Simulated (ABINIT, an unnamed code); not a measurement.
# Cu2O (Cuprite): G0W0 with ABINIT, start to end, part 2 of 3

Aim: the G0W0 gap of Cu2O (Cuprite) on LDA, step by step.

ABINIT 10.8.3; LDA and many-body steps on it, plane waves. Known limits of the many-body steps: not at the basis limit; d shell near the gap, gap tends to lie low; coarse k mesh.

So far. Step 2 (Ground state): The gap is direct, at Γ.

The database entry behind the starting cell differs from later determinations by our own check (0.1 to 0.3 % short, probably kX units), so it need not match the best structure at ambient conditions.

In doubt: a PseudoDojo file used here is known to give poor structures and forces, which bears on pressures, cells, forces and phonons.

**3. Bands along the symmetry lines**

Level of this step: DFT, LDA, plane waves, norm-conserving pseudopotentials (ABINIT).

The cheap functional maps the bands first; the places of the edges decide which points the dearer methods must see.

Contents of run.abi:

```
acell 3*1.0 Angstrom
rprim 
  4.260000000000 0.000000000000 0.000000000000
  0.000000000000 4.260000000000 0.000000000000
  0.000000000000 0.000000000000 4.260000000000
ntypat 2
znucl 29 8
natom 6
typat 1 1 1 1 2 2
xred 
  0.250000000000 0.250000000000 0.250000000000
  0.250000000000 0.750000000000 0.750000000000
  0.750000000000 0.750000000000 0.250000000000
  0.750000000000 0.250000000000 0.750000000000
  0.000000000000 0.000000000000 0.000000000000
  0.500000000000 0.500000000000 0.500000000000
pp_dirpath "pseudos"
pseudos "Cu.upf, O.upf"
ecut 38
iscf -2
irdden 1
kptopt 0
nkpt 50
kpt 
  0.00000000 0.00000000 0.00000000
  0.00000000 0.06250000 0.00000000
  0.00000000 0.12500000 0.00000000
  0.00000000 0.18750000 0.00000000
  0.00000000 0.25000000 0.00000000
  0.00000000 0.31250000 0.00000000
  0.00000000 0.37500000 0.00000000
  0.00000000 0.43750000 0.00000000
  0.00000000 0.50000000 0.00000000
  0.06250000 0.50000000 0.00000000
  0.12500000 0.50000000 0.00000000
  0.18750000 0.50000000 0.00000000
  0.25000000 0.50000000 0.00000000
  0.31250000 0.50000000 0.00000000
  0.37500000 0.50000000 0.00000000
  0.43750000 0.50000000 0.00000000
  0.50000000 0.50000000 0.00000000
  0.43750000 0.43750000 0.00000000
  0.37500000 0.37500000 0.00000000
  0.31250000 0.31250000 0.00000000
  0.25000000 0.25000000 0.00000000
  0.18750000 0.18750000 0.00000000
  0.12500000 0.12500000 0.00000000
  0.06250000 0.06250000 0.00000000
  0.00000000 0.00000000 0.00000000
  0.06250000 0.06250000 0.06250000
  0.12500000 0.12500000 0.12500000
  0.18750000 0.18750000 0.18750000
  0.25000000 0.25000000 0.25000000
  0.31250000 0.31250000 0.31250000
  0.37500000 0.37500000 0.37500000
  0.43750000 0.43750000 0.43750000
  0.50000000 0.50000000 0.50000000
  0.43750000 0.50000000 0.43750000
  0.37500000 0.50000000 0.37500000
  0.31250000 0.50000000 0.31250000
  0.25000000 0.50000000 0.25000000
  0.18750000 0.50000000 0.18750000
  0.12500000 0.50000000 0.12500000
  0.06250000 0.50000000 0.06250000
  0.00000000 0.50000000 0.00000000
  0.50000000 0.50000000 0.50000000
  0.50000000 0.50000000 0.43750000
  0.50000000 0.50000000 0.37500000
  0.50000000 0.50000000 0.31250000
  0.50000000 0.50000000 0.25000000
  0.50000000 0.50000000 0.18750000
  0.50000000 0.50000000 0.12500000
  0.50000000 0.50000000 0.06250000
  0.50000000 0.50000000 0.00000000
istwfk *1
nband 51
nbdbuf 2
tolwfr 1e-08
nstep 40
prtwf 0
prtvol 0
indata_prefix "in"
outdata_prefix "out"
tmpdata_prefix "tmp"
```

Command:

```
$ OMP_NUM_THREADS=1 mpirun -n 16 abinit run.abi > log
```

Numbers of over 12 decimals in the logs are rounded to 6 here.

The log of the run:

```text
.Version 10.8.3 of ABINIT. v10.8.2 released Aug 2026.

 Symmetries : space group Pn -3 m (#224); Bravais cP (primitive cubic)
[... echo of the input left out ...]
== DATASET  1 ==================================================================
-   mpi_nproc: 16, omp_nthreads: 1 (-1 if OMP is not activated)
-    --> not optimal distribution: autoparal keyword recommended in input file <--

--- !DatasetInfo
iteration_state: {dtset: 1, }
dimensions: {natom: 6, nkpt: 50, mband: 51, nsppol: 1, nspinor: 1, nspden: 1, mpw: 5904, }
cutoff_energies: {ecut:  38.0, pawecutdg:  -1.0, }
electrons: {nelect:   8.80000000E+01, charge:   0.00000000E+00, occopt:   1.00000000E+00, tsmear:   1.00000000E-02, }

 Real(R)+Recip(G) space primitive vectors, cartesian coordinates (Bohr,Bohr^-1):
 R(1)=  8.0502333  0.0000000  0.0000000  G(1)=  0.1242200  0.0000000  0.0000000
 R(2)=  0.0000000  8.0502333  0.0000000  G(2)=  0.0000000  0.1242200  0.0000000
 R(3)=  0.0000000  0.0000000  8.0502333  G(3)=  0.0000000  0.0000000  0.1242200
 Unit cell volume ucvol=  5.2170548E+02 bohr^3
 Angles (23,13,12)=  9.00000000E+01  9.00000000E+01  9.00000000E+01 degrees

 getcut: wavevector=  0.0000  0.0000  0.0000  ngfft=  48  48  48
         ecut(hartree)=     38.000   => boxcut(ratio)=   2.14870

--- Pseudopotential description ------------------------------------------------
- Cu Generated using ONCVPSP code by D. R. Hamann
- 29.00000  19.00000  180309                  znucl, zion, pspdat
12 -1012 2 -1 1456                            pspcod,pspxc,lmax,lloc,mmax
     nproj     2     2     2
  pspatm : epsatm=   21.75811831
         --- l  ekb(1:nproj) -->
             0    4.991760   -0.405763
             1   -3.530089   -0.777937
             2   -6.934749   -2.529723
 pspatm: atomic psp has been read  and splines computed

- O Generated using ONCVPSP code by D. R. Hamann
-  8.00000   6.00000  201201                  znucl, zion, pspdat
12 -1012 2 -1 926                             pspcod,pspxc,lmax,lloc,mmax
     nproj     2     2     1
  pspatm : epsatm=    6.27558587
         --- l  ekb(1:nproj) -->
[...]
2   -1.033686
 pspatm: atomic psp has been read  and splines computed

--------------------------------------------------------------------------------

================================================================================
 prteigrs : about to open file out_EIG
 Non-SCF case, kpt    1 (  0.00000  0.00000  0.00000), residuals and eigenvalues=
  6.51E-09  2.56E-09  4.33E-09  7.87E-09  6.00E-09  9.66E-10  2.11E-09  2.99E-09
  2.18E-09  8.44E-09  1.49E-09  3.27E-09  5.10E-09  2.07E-09  3.83E-09  6.37E-09
  3.50E-09  3.86E-09  1.91E-09  4.53E-09  7.05E-09  2.77E-09  2.33E-09  2.61E-09
[...]
-3.8781E+00 -3.8781E+00 -3.8781E+00 -3.8781E+00 -2.3361E+00 -2.3356E+00
 -2.3356E+00 -2.3356E+00 -2.3256E+00 -2.3256E+00 -2.3253E+00 -2.3253E+00
[...]
Non-SCF case, kpt   50 (  0.50000  0.50000  0.00000), residuals and eigenvalues=
[...]
1.4374E-01  1.4374E-01  1.5761E-01  1.5761E-01  1.6680E-01  1.6680E-01
  1.8579E-01  1.8579E-01  2.7989E-01  2.7989E-01  3.4990E-01  3.4990E-01
[...]
--- !ResultsGS
iteration_state: {dtset: 1, }
comment   : Summary of ground state results
lattice_vectors:
- [  8.0502333,   0.0000000,   0.0000000, ]
- [  0.0000000,   8.0502333,   0.0000000, ]
- [  0.0000000,   0.0000000,   8.0502333, ]
lattice_lengths: [   8.05023,    8.05023,    8.05023, ]
lattice_angles: [ 90.000,  90.000,  90.000, ] # degrees, (23, 13, 12)
lattice_volume:   5.2170548E+02
convergence: {deltae:  0.000E+00, res2:  0.000E+00, residm:  9.976E-09, diffor:  0.000E+00, }
etotal    :  -7.90766487E+02
entropy   :   0.00000000E+00
fermie    :   2.10374733E-01
cartesian_stress_tensor: null
pressure_GPa: null
xred      :
- [  2.5000E-01,   2.5000E-01,   2.5000E-01, Cu]
- [  2.5000E-01,   7.5000E-01,   7.5000E-01, Cu]
- [  7.5000E-01,   7.5000E-01,   2.5000E-01, Cu]
- [  7.5000E-01,   2.5000E-01,   7.5000E-01, Cu]
- [  0.0000E+00,   0.0000E+00,   0.0000E+00,  O]
- [  5.0000E-01,   5.0000E-01,   5.0000E-01,  O]
cartesian_forces: null
force_length_stats: {min: null, max: null, mean: null, }

 Integrated electronic density in atomic spheres:
 ------------------------------------------------
 Atom  Sphere_radius  Integrated_density
[...]
================================================================================

 ----iterations are completed or convergence reached----

 Mean square residual over all n,k,spin=   50.465E-10; max=  99.763E-10
 reduced coordinates (array xred) for    6 atoms
[...]
cartesian coordinates (angstrom) at end:
    1      1.065000     1.065000     1.065000
    2      1.065000     3.195000     3.195000
    3      3.195000     3.195000     1.065000
    4      3.195000     1.065000     3.195000
    5      0.000000     0.000000     0.000000
    6      2.130000     2.130000     2.130000
 length scales=  1.889726125908  1.889726125908  1.889726125908 bohr
              =  1.000000000000  1.000000000000  1.000000000000 angstroms
 prteigrs : about to open file out_EIG
 Eigenvalues (hartree) for nkpt=  50  k points:
 kpt#   1, nband= 51, wtk=  1.00000, kpt=  0.0000  0.0000  0.0000 (reduced coord)
[...]
kpt#   2, nband= 51, wtk=  1.00000, kpt=  0.0000  0.0625  0.0000 (reduced coord)
[...]
kpt#   3, nband= 51, wtk=  1.00000, kpt=  0.0000  0.1250  0.0000 (reduced coord)
[...]
kpt#  49, nband= 51, wtk=  1.00000, kpt=  0.5000  0.5000  0.0625 (reduced coord)
[...]
0.44552    0.44552    0.53060
 kpt#  50, nband= 51, wtk=  1.00000, kpt=  0.5000  0.5000  0.0000 (reduced coord)
[...]
0.13082    0.13082    0.14150    0.14150    0.14374    0.14374    0.15761    0.15761
   0.16680    0.16680    0.18579    0.18579    0.27989    0.27989    0.34990    0.34990
   0.45645    0.45645    0.51596

== END DATASET(S) ==============================================================
================================================================================

 -outvars: echo values of variables after computation  --------
            nband          51
             nkpt          50
          spgroup         224
 [... the other variables as echoed above ...]

 Calculation completed.
```

This step gave:

* gap: 0.5080 eV
* k of the valence top: 0, 0, 0
* k of the conduction bottom: 0, 0, 0
* least direct gap: 0.5080 eV

The gap is 0.508 eV, as in the run before at this level.

The electronic bands at the labelled points (eV, zero at the top of the highest filled band):

```csv
point,band 41,band 42,band 43,band 44,band 45,band 46,band 47,band 48
Γ,-1.45,0.00,0.00,0.00,0.51,1.19,1.19,7.82
halfway,-1.50,-1.36,-0.16,-0.16,1.03,2.13,2.56,6.96
X,-1.17,-1.17,-0.42,-0.42,2.23,2.23,4.21,4.21
halfway,-1.22,-1.22,-0.56,-0.56,2.21,2.21,3.87,3.87
M,-1.19,-1.19,-0.67,-0.67,1.89,1.89,3.80,3.80
halfway,-1.46,-1.21,-0.57,-0.30,1.44,2.51,3.13,5.35
Γ,-1.45,0.00,0.00,0.00,0.51,1.19,1.19,7.82
halfway,-1.47,-0.84,-0.84,-0.50,1.83,3.12,3.12,4.57
R,-1.05,-0.54,-0.54,-0.54,2.40,2.40,2.40,4.81
halfway,-1.23,-1.07,-0.73,-0.57,2.28,2.86,3.05,4.44
X,-1.17,-1.17,-0.42,-0.42,2.23,2.23,4.21,4.21
jump to R,-1.05,-0.54,-0.54,-0.54,2.40,2.40,2.40,4.81
halfway,-0.93,-0.93,-0.91,-0.58,1.74,3.25,3.25,3.45
M,-1.19,-1.19,-0.67,-0.67,1.89,1.89,3.80,3.80
```

**4. Empty states on the mesh, 4×4×4 mesh, 165 bands**

The sums over transitions need many empty states on a uniform mesh; this step solves for them.

Contents of run.abi:

```
acell 3*1.0 Angstrom
rprim 
  4.260000000000 0.000000000000 0.000000000000
  0.000000000000 4.260000000000 0.000000000000
  0.000000000000 0.000000000000 4.260000000000
ntypat 2
znucl 29 8
natom 6
typat 1 1 1 1 2 2
xred 
  0.250000000000 0.250000000000 0.250000000000
  0.250000000000 0.750000000000 0.750000000000
  0.750000000000 0.750000000000 0.250000000000
  0.750000000000 0.250000000000 0.750000000000
  0.000000000000 0.000000000000 0.000000000000
  0.500000000000 0.500000000000 0.500000000000
pp_dirpath "pseudos"
pseudos "Cu.upf, O.upf"
ecut 38
ngkpt 4 4 4
nshiftk 1
shiftk 0 0 0
kptopt 1
chksymbreak 0
iscf -2
irdden 1
istwfk *1
nband 165
nbdbuf 14
tolwfr 1e-09
nstep 60
prtvol 0
indata_prefix "in"
outdata_prefix "out"
tmpdata_prefix "tmp"
```

The log of the run:

```text
.Version 10.8.3 of ABINIT. v10.8.2 released Aug 2026.

 Symmetries : space group Pn -3 m (#224); Bravais cP (primitive cubic)
[... echo of the input left out ...]
== DATASET  1 ==================================================================
-   mpi_nproc: 16, omp_nthreads: 1 (-1 if OMP is not activated)
-    --> not optimal distribution: autoparal keyword recommended in input file <--

--- !DatasetInfo
iteration_state: {dtset: 1, }
dimensions: {natom: 6, nkpt: 10, mband: 165, nsppol: 1, nspinor: 1, nspden: 1, mpw: 5904, }
cutoff_energies: {ecut:  38.0, pawecutdg:  -1.0, }
electrons: {nelect:   8.80000000E+01, charge:   0.00000000E+00, occopt:   1.00000000E+00, tsmear:   1.00000000E-02, }

 Real(R)+Recip(G) space primitive vectors, cartesian coordinates (Bohr,Bohr^-1):
 R(1)=  8.0502333  0.0000000  0.0000000  G(1)=  0.1242200  0.0000000  0.0000000
 R(2)=  0.0000000  8.0502333  0.0000000  G(2)=  0.0000000  0.1242200  0.0000000
 R(3)=  0.0000000  0.0000000  8.0502333  G(3)=  0.0000000  0.0000000  0.1242200
 Unit cell volume ucvol=  5.2170548E+02 bohr^3
 Angles (23,13,12)=  9.00000000E+01  9.00000000E+01  9.00000000E+01 degrees

 getcut: wavevector=  0.0000  0.0000  0.0000  ngfft=  48  48  48
         ecut(hartree)=     38.000   => boxcut(ratio)=   2.14870

--- Pseudopotential description ------------------------------------------------
- Cu Generated using ONCVPSP code by D. R. Hamann
- 29.00000  19.00000  180309                  znucl, zion, pspdat
12 -1012 2 -1 1456                            pspcod,pspxc,lmax,lloc,mmax
     nproj     2     2     2
  pspatm : epsatm=   21.75811831
         --- l  ekb(1:nproj) -->
             0    4.991760   -0.405763
             1   -3.530089   -0.777937
             2   -6.934749   -2.529723
 pspatm: atomic psp has been read  and splines computed

- O Generated using ONCVPSP code by D. R. Hamann
-  8.00000   6.00000  201201                  znucl, zion, pspdat
12 -1012 2 -1 926                             pspcod,pspxc,lmax,lloc,mmax
     nproj     2     2     1
  pspatm : epsatm=    6.27558587
         --- l  ekb(1:nproj) -->
[...]
2   -1.033686
 pspatm: atomic psp has been read  and splines computed

--------------------------------------------------------------------------------

================================================================================
 prteigrs : about to open file out_EIG
 Non-SCF case, kpt    1 (  0.00000  0.00000  0.00000), residuals and eigenvalues=
  1.78E-10  1.36E-10  2.27E-10  5.33E-10  8.24E-11  8.84E-11  1.41E-10  1.31E-10
  9.92E-11  8.96E-11  1.01E-10  1.01E-10  9.65E-11  1.20E-10  1.06E-10  1.04E-10
  5.37E-10  5.94E-10  7.41E-11  9.39E-11  1.60E-10  1.21E-10  1.14E-10  1.12E-10
[...]
2.37E-07  5.97E-06  2.60E-05  4.15E-05  4.52E-05
 -3.8781E+00 -3.8781E+00 -3.8781E+00 -3.8781E+00 -2.3361E+00 -2.3356E+00
 -2.3356E+00 -2.3356E+00 -2.3256E+00 -2.3256E+00 -2.3253E+00 -2.3253E+00
 -2.3253E+00 -2.3252E+00 -2.3252E+00 -2.3252E+00 -5.2083E-01 -4.9142E-01
[...]
2.6411E+00  2.6411E+00  2.6411E+00  2.6568E+00  2.6568E+00  2.6568E+00
  2.7030E+00  2.7030E+00  2.7244E+00  2.7380E+00  2.7380E+00  2.8080E+00
[...]
prteigrs : prtvol=0 or 1, do not print more k-points.

--- !ResultsGS
iteration_state: {dtset: 1, }
comment   : Summary of ground state results
lattice_vectors:
- [  8.0502333,   0.0000000,   0.0000000, ]
- [  0.0000000,   8.0502333,   0.0000000, ]
- [  0.0000000,   0.0000000,   8.0502333, ]
lattice_lengths: [   8.05023,    8.05023,    8.05023, ]
lattice_angles: [ 90.000,  90.000,  90.000, ] # degrees, (23, 13, 12)
lattice_volume:   5.2170548E+02
convergence: {deltae:  0.000E+00, res2:  0.000E+00, residm:  9.996E-10, diffor:  0.000E+00, }
etotal    :  -7.90766487E+02
entropy   :   0.00000000E+00
fermie    :   2.10374733E-01
cartesian_stress_tensor: null
pressure_GPa: null
xred      :
- [  2.5000E-01,   2.5000E-01,   2.5000E-01, Cu]
- [  2.5000E-01,   7.5000E-01,   7.5000E-01, Cu]
- [  7.5000E-01,   7.5000E-01,   2.5000E-01, Cu]
- [  7.5000E-01,   2.5000E-01,   7.5000E-01, Cu]
- [  0.0000E+00,   0.0000E+00,   0.0000E+00,  O]
- [  5.0000E-01,   5.0000E-01,   5.0000E-01,  O]
cartesian_forces: null
force_length_stats: {min: null, max: null, mean: null, }

 Integrated electronic density in atomic spheres:
 ------------------------------------------------
 Atom  Sphere_radius  Integrated_density
[...]
================================================================================

 ----iterations are completed or convergence reached----

 Mean square residual over all n,k,spin=   38.122E-11; max=  99.957E-11
 reduced coordinates (array xred) for    6 atoms
[...]
0.000000000000      0.000000000000      0.000000000000
       0.500000000000      0.500000000000      0.500000000000

 cartesian coordinates (angstrom) at end:
    1      1.065000     1.065000     1.065000
    2      1.065000     3.195000     3.195000
    3      3.195000     3.195000     1.065000
    4      3.195000     1.065000     3.195000
    5      0.000000     0.000000     0.000000
    6      2.130000     2.130000     2.130000
 length scales=  1.889726125908  1.889726125908  1.889726125908 bohr
              =  1.000000000000  1.000000000000  1.000000000000 angstroms
 prteigrs : about to open file out_EIG
 Eigenvalues (hartree) for nkpt=  10  k points:
 kpt#   1, nband=165, wtk=  0.01563, kpt=  0.0000  0.0000  0.0000 (reduced coord)
[...]
2.60134    2.60134    2.62864    2.62864    2.62864    2.62966    2.64106    2.64106
   2.64106    2.65682    2.65682    2.65682    2.70298    2.70298    2.72436    2.73796
   2.73796    2.80803    2.80806    2.80807    2.85850
 prteigrs : prtvol=0 or 1, do not print more k-points.

== END DATASET(S) ==============================================================
================================================================================

 -outvars: echo values of variables after computation  --------
            nband         165
             nkpt          10
          spgroup         224
 [... the other variables as echoed above ...]

 Calculation completed.
```

Numbers from this step:

```yaml
gap: 0.5080 eV
k_of_the_valence_top: 0, 0, 0
k_of_the_conduction_bottom: 0, 0, 0
least_direct_gap: 0.5080 eV
k_points_computed: 10
lowest_point_of_the_top_converged_band_above_the_valence_top: 63.6488 eV
```

On this mesh the gap is 0.508 eV.

**5. Screening, 4×4×4 mesh, 151 bands, screening to 119.7 eV**

The RPA dielectric matrix is built and inverted for each q.

This step: RPA screening on LDA, plane waves, norm-conserving pseudopotentials.

Edit run.abi of step 4 so:

```diff
@@ -24,10 +24,11 @@
 chksymbreak 0
-iscf -2
-irdden 1
 istwfk *1
-nband 165
-nbdbuf 14
-tolwfr 1e-09
-nstep 60
-prtvol 0
+occopt 1
+irdwfk 1
+optdriver 3
+nband 151
+ecuteps 4.4
+inclvkb 2
+awtr 1
+symchi 1
 indata_prefix "in"
```

The log of the run:

```text
.Version 10.8.3 of ABINIT. v10.8.2 released Aug 2026.

 Symmetries : space group Pn -3 m (#224); Bravais cP (primitive cubic)
[... echo of the input left out ...]
== DATASET  1 ==================================================================
-   mpi_nproc: 16, omp_nthreads: 1 (-1 if OMP is not activated)

--- !DatasetInfo
iteration_state: {dtset: 1, }
dimensions: {natom: 6, nkpt: 10, mband: 151, nsppol: 1, nspinor: 1, nspden: 1, mpw: 5904, }
cutoff_energies: {ecut:  38.0, pawecutdg:  -1.0, }
electrons: {nelect:   8.80000000E+01, charge:   0.00000000E+00, occopt:   1.00000000E+00, tsmear:   1.00000000E-02, }

 SCREENING: Calculation of the susceptibility and dielectric matrices

 Based on a program developped by R.W. Godby, V. Olevano, G. Onida, and L. Reining.
 Incorporated in ABINIT by V. Olevano, G.-M. Rignanese, and M. Torrent.
.Using double precision arithmetic ; gwpc =  8

[... cell and pseudopotentials left out ...]
--------------------------------------------------------------------------------

 ==== K-mesh for the wavefunctions ====
 Number of points in the irreducible wedge :    10
[... list of points left out ...]
 Together with 48 symmetry operations and time-reversal symmetry
 yields    64 points in the full Brillouin Zone.

 ==== Q-mesh for the screening function ====
 Number of points in the irreducible wedge :    10
[... list of points left out ...]
 Together with 48 symmetry operations and time-reversal symmetry
 yields    64 points in the full Brillouin Zone.

 setmesh: FFT mesh size selected  =    30x   30x   30
          total number of points  =        27000

 vcoul_init : cutoff-mode = AUXILIARY_FUNCTION
 q-points for optical limit:   1
     1)      0.000010    0.000020    0.000030

- screening: taking advantage of time-reversal symmetry
- Maximum band index for partially occupied states nbvw = 44
- Remaining bands to be divided among processors   nbcw = 107
- Number of bands treated by each node ~6

 Number of electrons calculated from density =   88.0000; Expected =   88.0000
 average of density, n =  0.168678
 r_s =    1.1228
 omega_plasma =   39.6172 [eV]

 calculating chi0 at frequencies [eV] :
  1    0.000000E+00    0.000000E+00
  2    0.000000E+00    3.961724E+01

--------------------------------------------------------------------------------
  q-point number  1        q = ( 0.000000, 0.000000, 0.000000) [r.l.u.]
--------------------------------------------------------------------------------
[... chi0 elements left out ...]
 For q-point:  0.000010 0.000020 0.000030
  dielectric constant =  11.4076
  dielectric constant without local fields =  12.0674

  Average fulfillment of the sum rule on Im[epsilon] for q-point    1 :     33.39  [%]
[... wings left out ...]
  q-point number  2        q = ( 0.250000, 0.000000, 0.000000) [r.l.u.]
--------------------------------------------------------------------------------
[... chi0 elements left out ...]
  Average fulfillment of the sum rule on Im[epsilon] for q-point    2 :     40.96  [%]

 [... 8 further q-points ...]
```

Numbers from this step:

* ε∞ with local fields, on this mesh, along the program's q direction: 11.41
* the same without local fields: 12.07
* plasma frequency: 39.62 eV
* plane waves in the screening matrix: 251

Local fields lower ε∞ by 5 %.

[end of part 2 of 3]

[Paths, hosts, dates, memory and timing lines, banners, echoed tables and standing remarks are left out of the program output.]

[Logs are printed without paths, hosts, clocks, repeated set-up lines and the standing remarks that a program may print on its own settings, such as how far it seeks lower states.]

[Runs of the session that timed out or met a known fault of the program may be left out.]

[Hosts, paths, dates, database ids (printed as entryN), source tags and the programs' standing remarks are cut or masked in the printed files.]

[G0W0 gaps are taken among the corrected bands and points alone; a level outside them can change the order at an edge.]

[Where the unnamed code stands beside ABINIT at settings called matched, ABINIT's density can come from a denser mesh and the files from another edition; pairs whose starting gaps differed by over 0.03 eV were left out, so agreement reads better than it is.]
